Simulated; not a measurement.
# NaCl (Fm-3m) as a reference phase

Aim: the relaxed structure and energy per atom of NaCl (Fm-3m), a reference for formation energies.

Method: plane-wave PAW DFT, PBEsol; relaxation of a reference phase for chemical potentials; PAW set soft_1.

### Step 1. The structure

Symmetry: Fm-3m, No. 225, cubic system. The conventional cell has a = 5.588 Å, b = 5.588 Å, c = 5.588 Å, α = 90.00°, β = 90.00°, γ = 90.00°. Nearest to Na lie 6 Cl at 2.79 Å. Nearest to Cl lie 6 Na at 2.79 Å. Farther neighbours and most contacts between anions are not listed.

### Step 2. Reference phase

Cell and atoms are relaxed together, until forces and stress fall under their thresholds.

The input, pbesol/input.yaml:

```yaml
crystal:
  lattice:
    - [0.0, 2.7940632, 2.7940632]
    - [2.7940632, 0.0, 2.7940632]
    - [2.7940632, 2.7940632, 0.0]
  atoms:
    - { symbol: Na, position: [0.0, 0.0, 0.0] }
    - { symbol: Cl, position: [0.5, 0.5, 0.5] }
basis:
  ecutwfc: 420
  xc_grid: 2
hamiltonian:
  xc: pbesol
  pseudopotentials: { kind: paw, paw: { folder: soft_1 }, xc_functional: pbe }
kpoints:
  mp_grid: { grid: [8, 8, 8] }
scf:
  occupations: { method: fermi_dirac, width: 0.01 }
  max_iter: 150
output:
  forces: true
  stress: true
relax:
  f_tol: 0.01
  max_steps: 60
  cell: {}
checkpoint:
  write: "../pbesol.run"
  compress: false
  write_wavefunctions: false
  write_every: 100000
```

Command:

```bash
$ dft run input.yaml --threads 4 --pin off --max-ram 15073MiB --backend cpu --events-out ev --progress --plain --runs-dir out
```

Numbers of over 12 decimals in the logs are rounded to 6 here.

What it wrote:

```text
[... repeated set-up lines and file paths are left out, and long positions are rounded to six places ...]
Engine: dft, aarch64-unknown-linux-gnu
Pseudopotentials: kind: paw
Pseudopotential: Na, paw, valence charge 9, recommended cutoff 420 eV (normal), soft_1/Na.paw
Pseudopotential: Cl, paw, valence charge 7, recommended cutoff 420 eV (normal), soft_1/Cl.paw
Functional definition: PBEsol
  exchange = pbesol_x
  correlation = pbesol_c
Crystal: 2 atoms, lattice volume = 43.625 Å³
Basis set: ecut = 420 eV, 869 PW (Γ), exchange–correlation on 54×54×54 points (8 copies of the dense FFT grid, shifted against one another)
Bands: 12, of which v1, the nominal top of the filled ones, is band 8 counted from 1 (7 counted from 0)
Symmetry: 48 space group operations
Space group: Fm-3m (ITA 225), of the structure as read, at distance tolerance 3.5e-5 Å
k-points: 29 of 512
Non-local potential: Na, projectors of the file, l = 0: 3, l = 1: 2, l = 2: 1
Non-local potential: Cl, projectors of the file, l = 0: 2, l = 1: 2, l = 2: 1
PAW form: soft (Blöchl's): semilocal exchange-correlation on the pseudo side does not see the compensation charge
PAW frozen core: Na, regenerated for the run's functional, and the local potential with it (the file was generated under x = pbe(κ = 0.804, μ = 0.219515), c = pbe(β = 0.066725))
PAW frozen core: Cl, regenerated for the run's functional, and the local potential with it (the file was generated under x = pbe(κ = 0.804, μ = 0.219515), c = pbe(β = 0.066725))
PAW one-centre angular grid: Na, 110 points (default); XC on 64 Gauss nodes
PAW one-centre angular grid: Cl, 110 points (default); XC on 64 Gauss nodes
Initial density: superposition of atomic densities (chi_scale 0.1, normalization cell, long waves kept (reshape's long-wave potential 0.00 eV rms))
Initial wavefunctions: pseudopotential atomic-orbital guess
Functional: x = pbesol(κ = 0.804, μ = 0.123457), c = pbesol(β = 0.046)
SCF iter   1: F=—  HF=-2541.278726 eV  |F-HF|=—  |Δ(HF+E_count)|=         —  Δρ=7.42e-2  dr2=2.01e0  ethr=3.10e-3  ⟨swp⟩=6.2  Hψ=2337  notcnv=0
preconditioner: auto → none  [insulator: Δε(μ)=3.891 eV  Ē_g=12.706 eV  σ=0.010 eV  W_gap=1.00  n_scr=14 (ndim 8)  ℏωp=15.9 eV  f_vac=0.000  D(μ)=0.00/eV (n_scr^D=0)  ε∞_Penn≈2.6]
SCF iter   2: F=—  HF=-2540.315084 eV  |F-HF|=—  |Δ(HF+E_count)|=   9.64e-1  Δρ=1.50e-2  dr2=1.15e-1  ethr=3.10e-3  ⟨swp⟩=3.2  Hψ=1049  notcnv=0
SCF iter   3: F=—  HF=-2540.287576 eV  |F-HF|=—  |Δ(HF+E_count)|=   2.75e-2  Δρ=5.68e-3  dr2=1.31e-2  ethr=7.17e-4  ⟨swp⟩=3.0  Hψ=669  notcnv=0
SCF iter   4: F=—  HF=-2540.287372 eV  |F-HF|=—  |Δ(HF+E_count)|=   2.04e-4  Δρ=1.30e-3  dr2=1.08e-3  ethr=8.22e-5  ⟨swp⟩=3.0  Hψ=776  notcnv=0
SCF iter   5: F=—  HF=-2540.287520 eV  |F-HF|=—  |Δ(HF+E_count)|=   1.48e-4  Δρ=2.11e-4  dr2=1.57e-5  ethr=6.74e-6  ⟨swp⟩=2.0  Hψ=580  notcnv=0
SCF iter   6: F=—  HF=-2540.287569 eV  |F-HF|=—  |Δ(HF+E_count)|=   4.89e-5  Δρ=3.73e-5  dr2=3.95e-7  ethr=9.79e-8  ⟨swp⟩=2.0  Hψ=585  notcnv=0
SCF iter   7: F=-2540.287569 eV  HF=-2540.287569 eV  |F-HF|=1.65e-9  |Δ(HF+E_count)|=   1.68e-7  Δρ=3.43e-6  dr2=2.30e-9  ethr=6.25e-10  ⟨swp⟩=4.7  Hψ=1191  notcnv=0
SCF 1 converged in 7 iterations: F = -2540.287569 eV  dr2 = 2.30e-9
  greatest PAW one-centre occupation: 0.999 electrons in one spin orbital (limit 2), on the Na atom at site 0 (counted from 0), in its partial waves of l = 0
relax step   1: F+E_penalty+E_count = -2540.28756863 eV  Δ(F+E_penalty+E_count) = +0.000e0 eV  max|allowed force component| = 3.887e-30 eV/Å  Δτ_max = 0.0000 Å  P = +0.195 GPa  Ω = 43.625 Å³  (7 SCF iters, dr2 threshold 1.00e-7 eV, accepted)
[... the SCF cycles and remarks between the steps are left out from here to the last step ...]
relax step   2: F+E_penalty+E_count = -2540.28773597 eV  Δ(F+E_penalty+E_count) = -1.673e-4 eV  max|allowed force component| = 7.133e-30 eV/Å  Δτ_max = 0.0000 Å  P = +0.067 GPa  Ω = 43.837 Å³  energy of the carried Pulay correction = -5.802e-6 eV  (4 SCF iters, dr2 threshold 9.53e-8 eV, accepted)
relax step   3: F+E_penalty+E_count = -2540.28775648 eV  Δ(F+E_penalty+E_count) = -2.051e-5 eV  max|allowed force component| = 2.178e-30 eV/Å  Δτ_max = 0.0000 Å  P = +0.001 GPa  Ω = 43.949 Å³  energy of the carried Pulay correction = -8.849e-6 eV  (4 SCF iters, dr2 threshold 1.12e-8 eV, accepted)
Initial wavefunctions: pseudopotential atomic-orbital guess (no wavefunctions were taken with the density)
iter 1 solved again at ethr=2.82e-6 eV; its pass at ethr=3.10e-3 eV (dr2=4.52e-4 eV) is discarded
SCF iter   1: F=—  HF=-2540.287735 eV  |F-HF|=—  |Δ(HF+E_count)|=         —  Δρ=5.41e-6  dr2=7.45e-9  ethr=2.82e-6  ⟨swp⟩=2.9  Hψ=3282  notcnv=0
eigensolver tolerance schedule: the retry pair's looser diagonalisation over-reported the residual by 60660.12 of it (diagonalisation noise at an unbounded share of the residual, at the tolerance the schedule requests for it); [...]
SCF iter   2: F=—  HF=-2540.287763 eV  |F-HF|=—  |Δ(HF+E_count)|=   2.81e-5  Δρ=2.59e-6  dr2=1.04e-9  ethr=4.66e-11  ⟨swp⟩=4.0  Hψ=877  notcnv=0
SCF iter   3: F=—  HF=-2540.287763 eV  |F-HF|=—  |Δ(HF+E_count)|=  3.37e-11  Δρ=1.21e-6  dr2=2.09e-10  ethr=6.51e-12  ⟨swp⟩=2.0  Hψ=464  notcnv=0
SCF iter   4: F=-2540.287763 eV  HF=-2540.287763 eV  |F-HF|=3.64e-12  |Δ(HF+E_count)|=  3.29e-10  Δρ=1.48e-7  dr2=6.70e-12  ethr=1.00e-12  ⟨swp⟩=5.3  Hψ=1646  notcnv=0
SCF 4 converged in 4 iterations: F = -2540.287763 eV  dr2 = 6.70e-12
relax step   4: F+E_penalty+E_count = -2540.28776329 eV  Δ(F+E_penalty+E_count) = -6.808e-6 eV  max|allowed force component| = 1.824e-30 eV/Å  Δτ_max = 0.0000 Å  P = +0.001 GPa  Ω = 43.949 Å³  stress off target by 6.68e-4 GPa  SCF on the basis re-selected at this cell (its energy is not comparable with the rows above)  (4 SCF iters)
basis re-selected at this cell: Δ(F+E_penalty+E_count) = -6.808e-6 eV, ΔP = -0.000 GPa vs the last step (what re-selecting the basis moved, of the pressure what is left beyond the Pulay correction that the steps carried, after the strain that the cell walked [...]
SCF converged after 4 iterations
Free energy (F): -2540.287763 eV
Harris-Foulkes:  -2540.287763 eV  (|F-HF|=3.64e-12)
Internal energy: -2540.287763 eV  (E = F + TS)
E sigma→0 (E₀):  -2540.287763 eV
Fermi energy:    3.655256 eV
--- Per-component energies (eV) ---
  E_band       = -232.408183
  E_kinetic    = 266.725609
  E_local      = -1668.086113  (includes V_loc(G=0)·N_el)
  E_nonlocal   = 310.396792
  E_hartree    = 561.728035
  E_xc         = -143.494690
  E_vxc        = -164.047080  (∫ρ·V_xc dr)
  E_paw        = -925.173393  (= ΣΔE_a)
  E_vpaw       = -100.853664  (= ΣTr[D̂ρ^β])
  E_aug_tail   = 0.000128  (compensation charges beyond the density's cutoff)
  E_ewald      = -942.517256
  E_core_change = 0.133126  (= ΣΔE_core)
  E_smearing   = -0.000000  (= −TS)
  E_closure    = 0.000000  (closes the sum)
  Σ components = -2540.287763   (vs F -2540.287763, Δ=0.00e0)
--- Forces (eV/Å), atoms counted from 1 ---
  atom   1  Na     0.00000000     0.00000000     0.00000000
  atom   2  Cl     0.00000000    -0.00000000     0.00000000
  max |Σ_I F_I| component: 3.88e-30 eV/Å
--- Stress (GPa, compression-positive) ---
        0.000668      -0.000000      -0.000000
       -0.000000       0.000668      -0.000000
       -0.000000      -0.000000       0.000668
  P = ⅓ Tr σ = 0.0007 GPa (0.007 kbar)
--- Relaxed structure (3 steps of the walk, 3 accepted, 1 SCFs on fresh bases) ---
  F+E_penalty+E_count = -2540.28776329 eV   max|allowed force component| = 1.824e-30 eV/Å   (the final SCF, on the basis selected at the relaxed cell)
  cell:  # Å, volume = 43.9492 Å³
    - [0, 2.800960, 2.800960]
    - [2.800960, 0, 2.800960]
    - [2.800960, 2.800960, 0]
  atoms:
    - { symbol: Na, position: [0, 0, 0] }
    - { symbol: Cl, position: [0.5, 0.5, 0.5] }
```

Wall time 1.2 s (4 threads of Arm Neoverse V1, shared host); peak memory 0.28 GiB; 3.8 s of CPU time.

The steps of the relaxation:

| step | energy less that of the first step (eV) | largest force component (eV/Å) | pressure (GPa) | volume (Å³) |
| --- | --- | --- | --- | --- |
| 1 | 0.0000 | 0.0000 | 0.20 | 43.63 |
| 2 | -0.0002 | 0.0000 | 0.07 | 43.84 |
| 3 | -0.0002 | 0.0000 | 0.00 | 43.95 |
| 4* | -0.0002 | 0.0000 | 0.00 | 43.95 |

Relaxation steps marked * repeat the geometry before them on a plane-wave basis chosen anew for their cell, so energy and pressure can jump there.

Forces are held to the 48 operations that the run works with; a distortion that breaks them can't arise in this run.

| conventional cell, symmetrised | before | after | change |
| --- | --- | --- | --- |
| a (Å) | 5.588 | 5.602 | +0.2 % |
| b (Å) | 5.588 | 5.602 | +0.2 % |
| c (Å) | 5.588 | 5.602 | +0.2 % |
| volume (Å³/atom) | 21.81 | 21.97 | +0.7 % |

Final coordinates:

```
Na Cl
1.0
     0.00000    2.80096    2.80096
     2.80096    0.00000    2.80096
     2.80096    2.80096    0.00000
Na Cl
1 1
Direct
  0.00000 0.00000 0.00000
  0.50000 0.50000 0.50000
```

This step gave:

```yaml
energy_per_atom_on_the_program_s_zero: -1270.1439 eV
```

### Step 3. Outcome

* formation energy from Na (bcc) and Cl (Cl2 molecule): -1.854 eV/atom
* volume per atom, start and end: 21.81 and 21.97 Å³
* cell vectors at the end, lengths: 3.961, 3.961, 3.961 Å

The cell grew by 0.7 % in volume. The energy per atom is on the program's own zero and has a meaning only in differences between runs alike.

[Logs are printed without paths, hosts, clocks, repeated set-up lines and the standing remarks that a program may print on its own settings, such as how far it seeks lower states.]

[Elemental Th, Pa, Ac and Ra were run at their measured lattice, without relaxation.]

[Hosts, paths, dates, database ids (printed as entryN), source tags and the programs' standing remarks are cut or masked in the printed files.]
